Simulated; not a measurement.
# Band gap of Mg2Ge (Fm-3m) from density functionals to GW

Wanted: a ladder of band gaps for Mg2Ge (Fm-3m), from density functionals to G0W0.

Calculated with an electronic-structure code; density functionals, hybrids and G0W0, plane waves, PAW.

The database entry behind the starting cell differs from later determinations by our own check (0.1 to 0.3 % short, probably kX units), so it need not match the best structure at ambient conditions.

### 1. Set-up

Symmetry: Fm-3m, No. 225, cubic system. The conventional cell has a = 6.378 Å, b = 6.378 Å, c = 6.378 Å, α = 90.00°, β = 90.00°, γ = 90.00°. Nearest to Mg lie 4 Ge at 2.76 Å. Ge has 8 Mg at 2.76 Å nearest. Farther neighbours are not listed.

The cell and positions come from the Crystallography Open Database and are kept as given unless a step says otherwise.

The logs state that the PAW files were generated under PBE.

### 2. LDA on the 6×6×6 mesh

This step: DFT, LDA, plane waves, PAW; PAW set soft_1.

Contents of input.yaml:

```yaml
crystal:
  lattice:
    - [0.0, 3.189, 3.189]
    - [3.189, 0.0, 3.189]
    - [3.189, 3.189, 0.0]
  atoms:
    - { symbol: Mg, position: [0.25, 0.25, 0.25] }
    - { symbol: Mg, position: [0.75, 0.75, 0.75] }
    - { symbol: Ge, position: [0.0, 0.0, 0.0] }
kpoints:
  mp_grid: { grid: [6, 6, 6] }
  band_path:
    path:
      - [0.0, 0.0, 0.0]
      - [0.5, 0.0, 0.5]
      - [0.625, 0.25, 0.625]
      - [0.375, 0.375, 0.75]
      - [0.5, 0.5, 0.5]
      - [0.5, 0.25, 0.75]
    npoints: 1
hamiltonian:
  xc: lda
  pseudopotentials: { kind: paw, paw: { folder: soft_1 }, xc_functional: pbe }
scf:
  occupations: { method: fixed }
  n_extra_bands: 5
output:
  eigenvalues: true
```

Command:

```
dft run input.yaml --threads 24 --pin off --max-ram 82944MiB --backend cuda --events-out ev --progress --plain --runs-dir out --devices 1 --max-vram 78GiB
```

Numbers of over 12 decimals in the logs are rounded to 6 here.

Output:

```text
scf.n_extra_bands = 5 over 17 filled bands (N_el = 34.0): the run solves 22 bands
GPUs: using 1 of 1 available (devices: 1).
Engine: dft, aarch64-unknown-linux-gnu
Pseudopotentials: kind: paw
Pseudopotential: Mg, paw, valence charge 10, recommended cutoff 420 eV (normal), soft_1/Mg.paw
Pseudopotential: Ge, paw, valence charge 14, recommended cutoff 420 eV (normal), soft_1/Ge.paw
Functional definition: SPW92
  exchange = slater_x
  correlation = pw_c
device memory: the entry about to start is reckoned to put 0.9 GiB on a device that reports 181.7 GiB free (of which the cap on the GPU budget leaves the run 78.0 GiB)
GPU FFT provider: cuFFT
GPU libraries: cuBLAS 13.8.1, cuFFT 12.4.0, cuSOLVER 12.3.2
GPU matrix products: emulated (plane waves: as basis.precision tells), large ones in fixed point in workspaces of 1.00 GiB
Crystal: 3 atoms, lattice volume = 64.862 Å³
Basis set: ecut = 420 eV, 1243 PW (Γ)
Bands: 22, of which v1, the nominal top of the filled ones, is band 17 counted from 1 (16 counted from 0)
Symmetry: 48 space group operations
Space group: Fm-3m (ITA 225), of the structure as read, at distance tolerance 4.0e-5 Å
k-points: 16 of 216
Non-local potential: Mg, projectors of the file, l = 0: 3, l = 1: 2, l = 2: 1
Non-local potential: Ge, projectors of the file, l = 0: 2, l = 1: 2, l = 2: 3, l = 3: 1
PAW form: soft (Blöchl's): semilocal exchange-correlation on the pseudo side does not see the compensation charge
PAW frozen core: Mg, regenerated for the run's functional, and the local potential with it (the file was generated under x = pbe(κ = 0.804, μ = 0.219515), c = pbe(β = 0.066725))
PAW frozen core: Ge, regenerated for the run's functional, and the local potential with it (the file was generated under x = pbe(κ = 0.804, μ = 0.219515), c = pbe(β = 0.066725))
PAW one-centre angular grid: Mg, 110 points (default); XC on 64 Gauss nodes
PAW one-centre angular grid: Ge, 590 points (default); XC on 64 Gauss nodes
Initial density: superposition of atomic densities (chi_scale 0.1, normalization cell, long waves kept (reshape's long-wave potential 0.00 eV rms))
Initial wavefunctions: pseudopotential atomic-orbital guess
GPU buffer pool allocated for 32768 grid points (all kernels)
GPU transforms: local potential and band sums: pruned to the plane-wave sphere, on 30×32×32
Functional: x = slater, c = lda
SCF iter   1: F=—  HF=-8019.966558 eV  |F-HF|=—  |Δ(HF+E_count)|=         —  Δρ=3.19e-2  dr2=5.95e-1  ethr=3.10e-3  ⟨swp⟩=4.9  Hψ=1391  notcnv=0  defer=42
preconditioner: auto → none  [insulator: Δε(μ)=0.389 eV  Ē_g=8.133 eV  n_scr=14 (ndim 8)  ℏωp=13.0 eV  f_vac=0.000  ε∞_Penn≈3.6]
SCF iter   2: F=—  HF=-8019.822820 eV  |F-HF|=—  |Δ(HF+E_count)|=   1.44e-1  Δρ=1.24e-2  dr2=7.81e-2  ethr=1.75e-3  ⟨swp⟩=2.0  Hψ=662  notcnv=0  defer=41
SCF iter   3: F=—  HF=-8019.823722 eV  |F-HF|=—  |Δ(HF+E_count)|=   9.01e-4  Δρ=2.87e-3  dr2=3.48e-3  ethr=2.30e-4  ⟨swp⟩=2.0  Hψ=517  notcnv=0  defer=43
SCF iter   4: F=—  HF=-8019.824284 eV  |F-HF|=—  |Δ(HF+E_count)|=   5.62e-4  Δρ=1.23e-3  dr2=5.62e-4  ethr=1.02e-5  ⟨swp⟩=2.1  Hψ=518  notcnv=0  defer=43
SCF iter   5: F=—  HF=-8019.824452 eV  |F-HF|=—  |Δ(HF+E_count)|=   1.68e-4  Δρ=2.92e-4  dr2=5.23e-5  ethr=1.65e-6  ⟨swp⟩=2.0  Hψ=517  notcnv=0  defer=42
SCF iter   6: F=—  HF=-8019.824545 eV  |F-HF|=—  |Δ(HF+E_count)|=   9.22e-5  Δρ=5.10e-5  dr2=1.43e-6  ethr=1.54e-7  ⟨swp⟩=2.0  Hψ=496  notcnv=0  defer=21
SCF iter   7: F=-8019.824544 eV  HF=-8019.824544 eV  |F-HF|=1.63e-8  |Δ(HF+E_count)|=   7.78e-7  Δρ=4.96e-6  dr2=1.38e-8  ethr=2.94e-10  ⟨swp⟩=6.7  Hψ=1585  notcnv=0
SCF 1 converged in 7 iterations: F = -8019.824544 eV  dr2 = 1.38e-8
[...]
device memory: the entry about to start is reckoned to put 2.0 GiB on a device that reports 180.4 GiB free (of which the cap on the GPU budget leaves the run 78.0 GiB)
NSCF: frozen V_eff on 6 k-points
SCF converged after 7 iterations
Free energy (F): -8019.824544 eV
Harris-Foulkes:  -8019.824544 eV  (|F-HF|=1.63e-8)
Internal energy: -8019.824544 eV  (E = F + TS)
E sigma→0 (E₀):  -8019.824544 eV
Fermi energy:    6.666057 eV
--- Per-component energies (eV) ---
  E_band       = -859.295792
  E_kinetic    = 234.644606
  E_local      = -5707.670225  (includes V_loc(G=0)·N_el)
  E_nonlocal   = 612.202577
  E_hartree    = 2260.459316
  E_xc         = -124.475234
  E_vxc        = -134.568425  (∫ρ·V_xc dr)
  E_paw        = -2494.664030  (= ΣΔE_a)
  E_vpaw       = -384.826237  (= ΣTr[D̂ρ^β])
  E_aug_tail   = -0.000287  (compensation charges beyond the density's cutoff)
  E_ewald      = -2802.530551
  E_core_change = 2.209285  (= ΣΔE_core)
  E_smearing   = -0.000000  (= −TS)
  E_closure    = -0.000000  (closes the sum)
  Σ components = -8019.824544   (vs F -8019.824544, Δ=0.00e0)
--- Band table (eV; the first three rows and the last of 16) ---
  k-point 0: bands = [... 13 lower, -3.1254, 6.6661, 6.6661, 6.6661, 7.5740, 9.4603, 9.4603, 9.4603, ... 1 higher]
  k-point 1: bands = [... 13 lower, -2.8984, 4.7214, 6.4129, 6.4129, 8.1897, 9.8669, 9.8669, 10.3480, ... 1 higher]
  k-point 2: bands = [... 13 lower, -2.3171, 2.7172, 6.0629, 6.0629, 7.7561, 9.6874, 9.6874, 11.7124, ... 1 higher]
  k-point 15: bands = [... 13 lower, -1.4236, 2.5028, 3.5951, 4.0986, 8.3771, 8.9030, 11.6241, 12.0523, ... 1 higher]
```

Elapsed: 1.4 s, on 1 × NVIDIA GB200 (shared by 2 runs) with 24 threads of Arm Neoverse V2, shared host; peak memory 1 GiB; 1.6 s of CPU time.

Numbers from this step:

| Quantity | Value |
| --- | --- |
| gap | 0.1282 eV |
| valence top at | Γ |
| conduction bottom at | X |
| least direct gap | 0.9080 eV |

Over mesh and listed points the gap is 0.128 eV, from k = Γ to k = (0.500, 0.000, 0.500). The least direct gap found is 0.908 eV, at k = Γ.

### 3. PBEsol on the 6×6×6 mesh

This step: DFT, PBEsol, plane waves, PAW; PAW set soft_1.

Changes to input.yaml since step 2:

```diff
@@ -21,3 +21,3 @@
 hamiltonian:
-  xc: lda
+  xc: pbesol
   pseudopotentials: { kind: paw, paw: { folder: soft_1 }, xc_functional: pbe }
```

Output:

```text
[...]
GPUs: using 1 of 1 available (devices: 1).
[...]
GPU FFT provider: cuFFT
GPU libraries: cuBLAS 13.8.1, cuFFT 12.4.0, cuSOLVER 12.3.2
[...]
Crystal: 3 atoms, lattice volume = 64.862 Å³
Basis set: ecut = 420 eV, 1243 PW (Γ)
Bands: 22, of which v1, the nominal top of the filled ones, is band 17 counted from 1 (16 counted from 0)
Symmetry: 48 space group operations
[...]
k-points: 16 of 216
[...]
GPU buffer pool allocated for 32768 grid points (all kernels)
[...]
SCF iter   1: F=—  HF=-8078.524730 eV  |F-HF|=—  |Δ(HF+E_count)|=         —  Δρ=3.27e-2  dr2=5.68e-1  ethr=3.10e-3  ⟨swp⟩=4.9  Hψ=1392  notcnv=0  defer=42
[...]
SCF iter   7: F=-8078.436720 eV  HF=-8078.436720 eV  |F-HF|=1.06e-9  |Δ(HF+E_count)|=   6.28e-8  Δρ=2.27e-6  dr2=1.22e-9  ethr=1.74e-10  ⟨swp⟩=2.0  Hψ=688  notcnv=0
SCF 1 converged in 7 iterations: F = -8078.436720 eV  dr2 = 1.22e-9
[...]
NSCF: frozen V_eff on 6 k-points
SCF converged after 7 iterations
Free energy (F): -8078.436720 eV
[...]
Internal energy: -8078.436720 eV  (E = F + TS)
E sigma→0 (E₀):  -8078.436720 eV
Fermi energy:    6.807918 eV
[...]
--- Band table (eV; the first three rows and the last of 16) ---
  k-point 0: bands = [... 13 lower, -2.9551, 6.8079, 6.8079, 6.8079, 7.8018, 9.6236, 9.6236, 9.6236, ... 1 higher]
  k-point 1: bands = [... 13 lower, -2.7261, 4.8781, 6.5557, 6.5557, 8.4025, 10.0297, 10.0297, 10.5489, ... 1 higher]
  k-point 2: bands = [... 13 lower, -2.1376, 2.8626, 6.2070, 6.2070, 7.9892, 9.8259, 9.8259, 11.8295, ... 1 higher]
  k-point 15: bands = [... 13 lower, -1.2294, 2.6593, 3.7471, 4.2168, 8.4858, 9.1061, 11.7742, 12.2565, ... 1 higher]
```

It took 1.4 s on 1 × NVIDIA GB200 (shared by 2 runs) with 24 threads; peak memory 1.1 GiB; 1.8 s of CPU time.

This step gave:

- gap: 0.07732 eV
- valence top at: Γ
- conduction bottom at: X
- least direct gap: 0.9939 eV

Over mesh and listed points the gap is 0.077 eV, from k = Γ to k = (0.500, 0.000, 0.500). The least direct gap found is 0.994 eV, at k = Γ. A gap this narrow can be one between bands that have crossed; their order was not checked. PBEsol gives 0.077 eV and LDA 0.128 eV. A gap under 0.1 eV (PBEsol) can be one between bands that have crossed; their order was not checked, so no difference is formed.

### 4. PBE on the 6×6×6 mesh

Levels along a band path and on the mesh show where this functional puts the band edges.

This step: DFT, PBE, plane waves, PAW; PAW set soft_1.

input.yaml, the sections that differ from step 3:

```yaml
kpoints:
  mp_grid: { grid: [6, 6, 6] }
  band_path:
    path:
      - [[0.0, 0.0, 0.0], [0.5, 0.0, 0.5], [0.625, 0.25, 0.625]]
      - [[0.375, 0.375, 0.75], [0.0, 0.0, 0.0], [0.5, 0.5, 0.5], [0.5, 0.25, 0.75], [0.5, 0.0, 0.5]]
    npoints: 10
hamiltonian:
  xc: pbe
  pseudopotentials: { kind: paw, paw: { folder: soft_1 } }
scf:
  occupations: { method: fermi_dirac, width: 0.02 }
  n_extra_bands: 5
# crystal, output: as in step 3
```

Output:

```text
[...]
GPUs: using 1 of 1 available (devices: 1).
[...]
GPU FFT provider: cuFFT
GPU libraries: cuBLAS 13.8.1, cuFFT 12.4.0, cuSOLVER 12.3.2
[...]
Crystal: 3 atoms, lattice volume = 64.862 Å³
Basis set: ecut = 420 eV, 1243 PW (Γ)
Bands: 22, of which v1, the nominal top of the filled ones, is band 17 counted from 1 (16 counted from 0)
Symmetry: 48 space group operations
[...]
--- Band table (eV; the first three rows and the last of 16) ---
  k-point 0: bands = [... 13 lower, -2.8605, 6.8954, 6.8954, 6.8954, 7.9526, 9.7181, 9.7181, 9.7181, ... 1 higher]
  k-point 1: bands = [... 13 lower, -2.6313, 4.9794, 6.6430, 6.6430, 8.5231, 10.1248, 10.1248, 10.6589, ... 1 higher]
  k-point 2: bands = [... 13 lower, -2.0420, 2.9614, 6.2935, 6.2935, 8.0966, 9.9291, 9.9291, 11.9931, ... 1 higher]
  k-point 15: bands = [... 13 lower, -1.1304, 2.7458, 3.8349, 4.3210, 8.6206, 9.1945, 11.8982, 12.3479, ... 1 higher]
[key lines of the parts left out:]
SCF converged after 7 iterations
Free energy (F): -8143.392146 eV
Fermi energy:    6.964857 eV
```

Wall time 1.3 s (1 × NVIDIA GB200 (shared by 2 runs) with 24 threads); peak memory 1.1 GiB; 1.9 s of CPU time.

This step gave:

```yaml
gap: 0.1388 eV
valence_top_at: Γ
conduction_bottom_at: X
least_direct_gap: 1.057 eV
```

Over mesh and path the gap is 0.139 eV, from k = Γ to k = (0.500, 0.000, 0.500). The least direct gap found is 1.057 eV, at k = Γ. PBE gives 0.139 eV and PBEsol 0.077 eV. A gap under 0.1 eV (PBEsol) can be one between bands that have crossed; their order was not checked, so no difference is formed.

### 5. PBE+SOC on the 6×6×6 mesh

This run has two-component orbitals with spin-orbit coupling.

This step: DFT, PBE with spin-orbit coupling, plane waves, PAW; PAW set soft_1.

input.yaml, the sections that differ from step 4:

```yaml
kpoints:
  mp_grid: { grid: [6, 6, 6] }
  band_path:
    path:
      - [0.0, 0.0, 0.0]
      - [0.5, 0.0, 0.5]
      - [0.625, 0.25, 0.625]
      - [0.375, 0.375, 0.75]
      - [0.5, 0.5, 0.5]
      - [0.5, 0.25, 0.75]
    npoints: 1
hamiltonian:
  xc: pbe
  pseudopotentials: { kind: paw_fr, paw: { folder: soft_1 } }
scf:
  occupations: { method: fermi_dirac, width: 0.02 }
  n_extra_bands: 10
magnetization:
  noncollinear: true
  spin_orbit: true
# crystal, output: as in step 4
```

Output:

```text
[...]
GPUs: using 1 of 1 available (devices: 1).
[...]
non-collinear run that drives no moment, with spin-orbit: no starting moment large enough to seed its density (crystal.atoms[].spin), no starting occupations that ask for one, no magnetisation constraint and no magnetic field, so the semilocal B_xc is pinned to zero
[...]
GPU FFT provider: cuFFT
[...]
k-point 0: bands = [... 30 lower, 6.9578, 6.9578, 6.9578, 6.9578, 7.9523, 7.9523, 9.7084, 9.7084, ... 6 higher]
  k-point 1: bands = [... 30 lower, 6.5821, 6.5821, 6.7006, 6.7006, 8.5228, 8.5228, 10.1158, 10.1158, ... 6 higher]
  k-point 2: bands = [... 30 lower, 6.2349, 6.2349, 6.3476, 6.3476, 8.0964, 8.0964, 9.9259, 9.9259, ... 6 higher]
  k-point 15: bands = [... 30 lower, 3.8326, 3.8326, 4.3213, 4.3213, 8.6191, 8.6191, 9.1939, 9.1939, ... 6 higher]
[key lines of the parts left out:]
SCF converged after 7 iterations
Magnetization: |M| = 0.0000 μB,  M = (+0.0000, +0.0000, +0.0000) μB
Free energy (F): -8143.572728 eV
Fermi energy:    6.991111 eV
```

Wall time 2.3 s (1 × NVIDIA GB200 (shared by 2 runs) with 24 threads); peak memory 1.1 GiB.

Numbers from this step:

* gap: 0.07594 eV
* valence top at: Γ
* conduction bottom at: X
* least direct gap: 0.9945 eV

Over mesh and listed points the gap is 0.076 eV, from k = Γ to k = (0.500, 0.000, 0.500). The least direct gap found is 0.994 eV, at k = Γ. A gap this narrow can be one between bands that have crossed; their order was not checked. It is no wider than five times the smearing of 0.02 eV. PBE+SOC against PBE: 0.076 − 0.139 = −0.063 eV, with the same mesh, set of files (read in its fully relativistic form for the spin-orbit run) and cutoff, and both edges at the same k points. The spin-orbit run sees mesh and listed points alone, so its gap is an upper bound: the coupling can move an edge off these points, and the change over the zone, its sign included where it is small, is not known. The order of the bands was not checked, so with a gap cut this far they may have crossed.

### 6. HSE06 on the 4×4×4 mesh

HSE06 mixes in a quarter of exact exchange at short range.

This step: DFT, HSE06, plane waves, PAW; PAW set soft_1.

input.yaml, the sections that differ from step 5:

```yaml
kpoints:
  mp_grid: { grid: [4, 4, 4] }
  band_path:
    path:
      - [0.0, 0.0, 0.0]
      - [0.5, 0.0, 0.5]
      - [0.625, 0.25, 0.625]
      - [0.375, 0.375, 0.75]
      - [0.5, 0.5, 0.5]
      - [0.5, 0.25, 0.75]
    npoints: 1
hamiltonian:
  xc: hse06
  pseudopotentials: { kind: paw, paw: { folder: soft_1 } }
scf:
  occupations: { method: fixed }
  n_extra_bands: 5
# crystal, output: as in step 5
# magnetization: removed
```

Output:

```text
[...]
GPUs: using 1 of 1 available (devices: 1).
[...]
davidson cushion auto → on  (no smearing: the cushion is to keep the highest requested band from converging to the state above it; pin scf.eigensolver.cushion to override)
[...]
GPU FFT provider: cuFFT
GPU libraries: cuBLAS 13.8.1, cuFFT 12.4.0, cuSOLVER 12.3.2
[...]
Crystal: 3 atoms, lattice volume = 64.862 Å³
Basis set: ecut = 420 eV, 1243 PW (Γ)
[...]
Fermi energy:    6.638357 eV
[...]
--- Band table (eV; the first three rows and the last of 8) ---
  k-point 0: bands = [... 13 lower, -4.1823, 6.6384, 6.6384, 6.6384, 8.3947, 10.0276, 10.0276, 10.0276, ... 1 higher]
  k-point 1: bands = [... 13 lower, -3.6165, 3.3953, 6.1549, 6.1549, 8.6686, 10.4886, 10.4886, 12.1871, ... 1 higher]
  k-point 2: bands = [... 13 lower, -2.7481, 1.2621, 5.8285, 5.8285, 8.2578, 9.9459, 9.9459, 12.1648, ... 1 higher]
  k-point 7: bands = [... 13 lower, -2.1720, 2.6017, 2.6017, 3.6907, 9.9252, 11.0805, 11.1110, 11.1110, ... 1 higher]
[key lines of the parts left out:]
Free energy (F): -8144.825833 eV
```

It took 3.7 s on 1 × NVIDIA GB200 (shared by 2 runs) with 24 threads; peak memory 1.1 GiB.

This step gave:

* gap: 0.5214 eV
* valence top at: Γ
* conduction bottom at: X
* least direct gap: 1.756 eV
* exact-exchange fraction: 0.25

Over mesh and listed points the gap is 0.521 eV, from k = Γ to k = (0.500, 0.000, 0.500). The least direct gap found is 1.756 eV, at k = Γ. HSE06 gives 0.521 eV and PBEsol 0.077 eV. A gap under 0.1 eV (PBEsol) can be one between bands that have crossed; their order was not checked, so no difference is formed.

### 7. PBE0 on the 4×4×4 mesh

PBE0 mixes in a quarter of exact exchange at all distances.

This step: DFT, PBE0, plane waves, PAW; PAW set soft_1.

Changes to input.yaml since step 6:

```diff
@@ -21,3 +21,3 @@
 hamiltonian:
-  xc: hse06
+  xc: pbe0
   pseudopotentials: { kind: paw, paw: { folder: soft_1 } }
```

Output:

```text
[...]
GPUs: using 1 of 1 available (devices: 1).
[...]
GPU FFT provider: cuFFT
GPU libraries: cuBLAS 13.8.1, cuFFT 12.4.0, cuSOLVER 12.3.2
[...]
Crystal: 3 atoms, lattice volume = 64.862 Å³
Basis set: ecut = 420 eV, 1243 PW (Γ)
Bands: 22, of which v1, the nominal top of the filled ones, is band 17 counted from 1 (16 counted from 0)
Symmetry: 48 space group operations
[...]
k-points: 8 of 64
[...]
Fermi energy:    6.308183 eV
[...]
--- Band table (eV; the first three rows and the last of 8) ---
  k-point 0: bands = [... 13 lower, -4.6216, 6.3082, 6.3082, 6.3082, 8.6928, 10.3573, 10.3573, 10.3573, ... 1 higher]
  k-point 1: bands = [... 13 lower, -4.0545, 2.9972, 5.8209, 5.8209, 8.9869, 10.8294, 10.8294, 12.5454, ... 1 higher]
  k-point 2: bands = [... 13 lower, -3.1804, 0.8196, 5.4814, 5.4814, 8.5752, 10.2802, 10.2802, 12.5194, ... 1 higher]
  k-point 7: bands = [... 13 lower, -2.6016, 2.1913, 2.1913, 3.3122, 10.2613, 11.4318, 11.4735, 11.4735, ... 1 higher]
[key lines of the parts left out:]
Free energy (F): -8145.125511 eV
```

The job ended after 3.5 s (1 × NVIDIA GB200 (shared by 2 runs) with 24 threads; peak memory 1.2 GiB; 9.7 s of CPU time).

Numbers from this step:

* gap: 1.148 eV
* valence top at: Γ
* conduction bottom at: X
* least direct gap: 2.385 eV
* exact-exchange fraction: 0.25

Over mesh and listed points the gap is 1.148 eV, from k = Γ to k = (0.500, 0.000, 0.500). The least direct gap found is 2.385 eV, at k = Γ. PBE0 against HSE06: 1.148 − 0.521 = +0.627 eV, with the same mesh, files and cutoff, and both edges at the same k points.

(Part 1 of 2 ends here.)

[Paths, hosts, dates, memory and timing lines, banners, echoed tables and standing remarks are left out of the program output.]

[Logs are printed without paths, hosts, clocks, repeated set-up lines and the standing remarks that a program may print on its own settings, such as how far it seeks lower states.]

[Runs of the session that timed out or met a known fault of the program may be left out.]

[Cells called generated may have been cut or substituted from an entry of the Crystallography Open Database or the Materials Project.]

[Hosts, paths, dates, database ids (printed as entryN), source tags and the programs' standing remarks are cut or masked in the printed files.]

[Where an RPA ε∞ is given, it is that of the G0W0 mesh and is not shown converged in it. Names of k-points follow the symmetry that the program found, which can be lower than the space group named. Band edges on a path are those of the sampled points; other points can move an edge, and change direct to indirect where valleys lie close.]

[Hybrid gaps are those of their k-mesh and are not shown converged in it.]
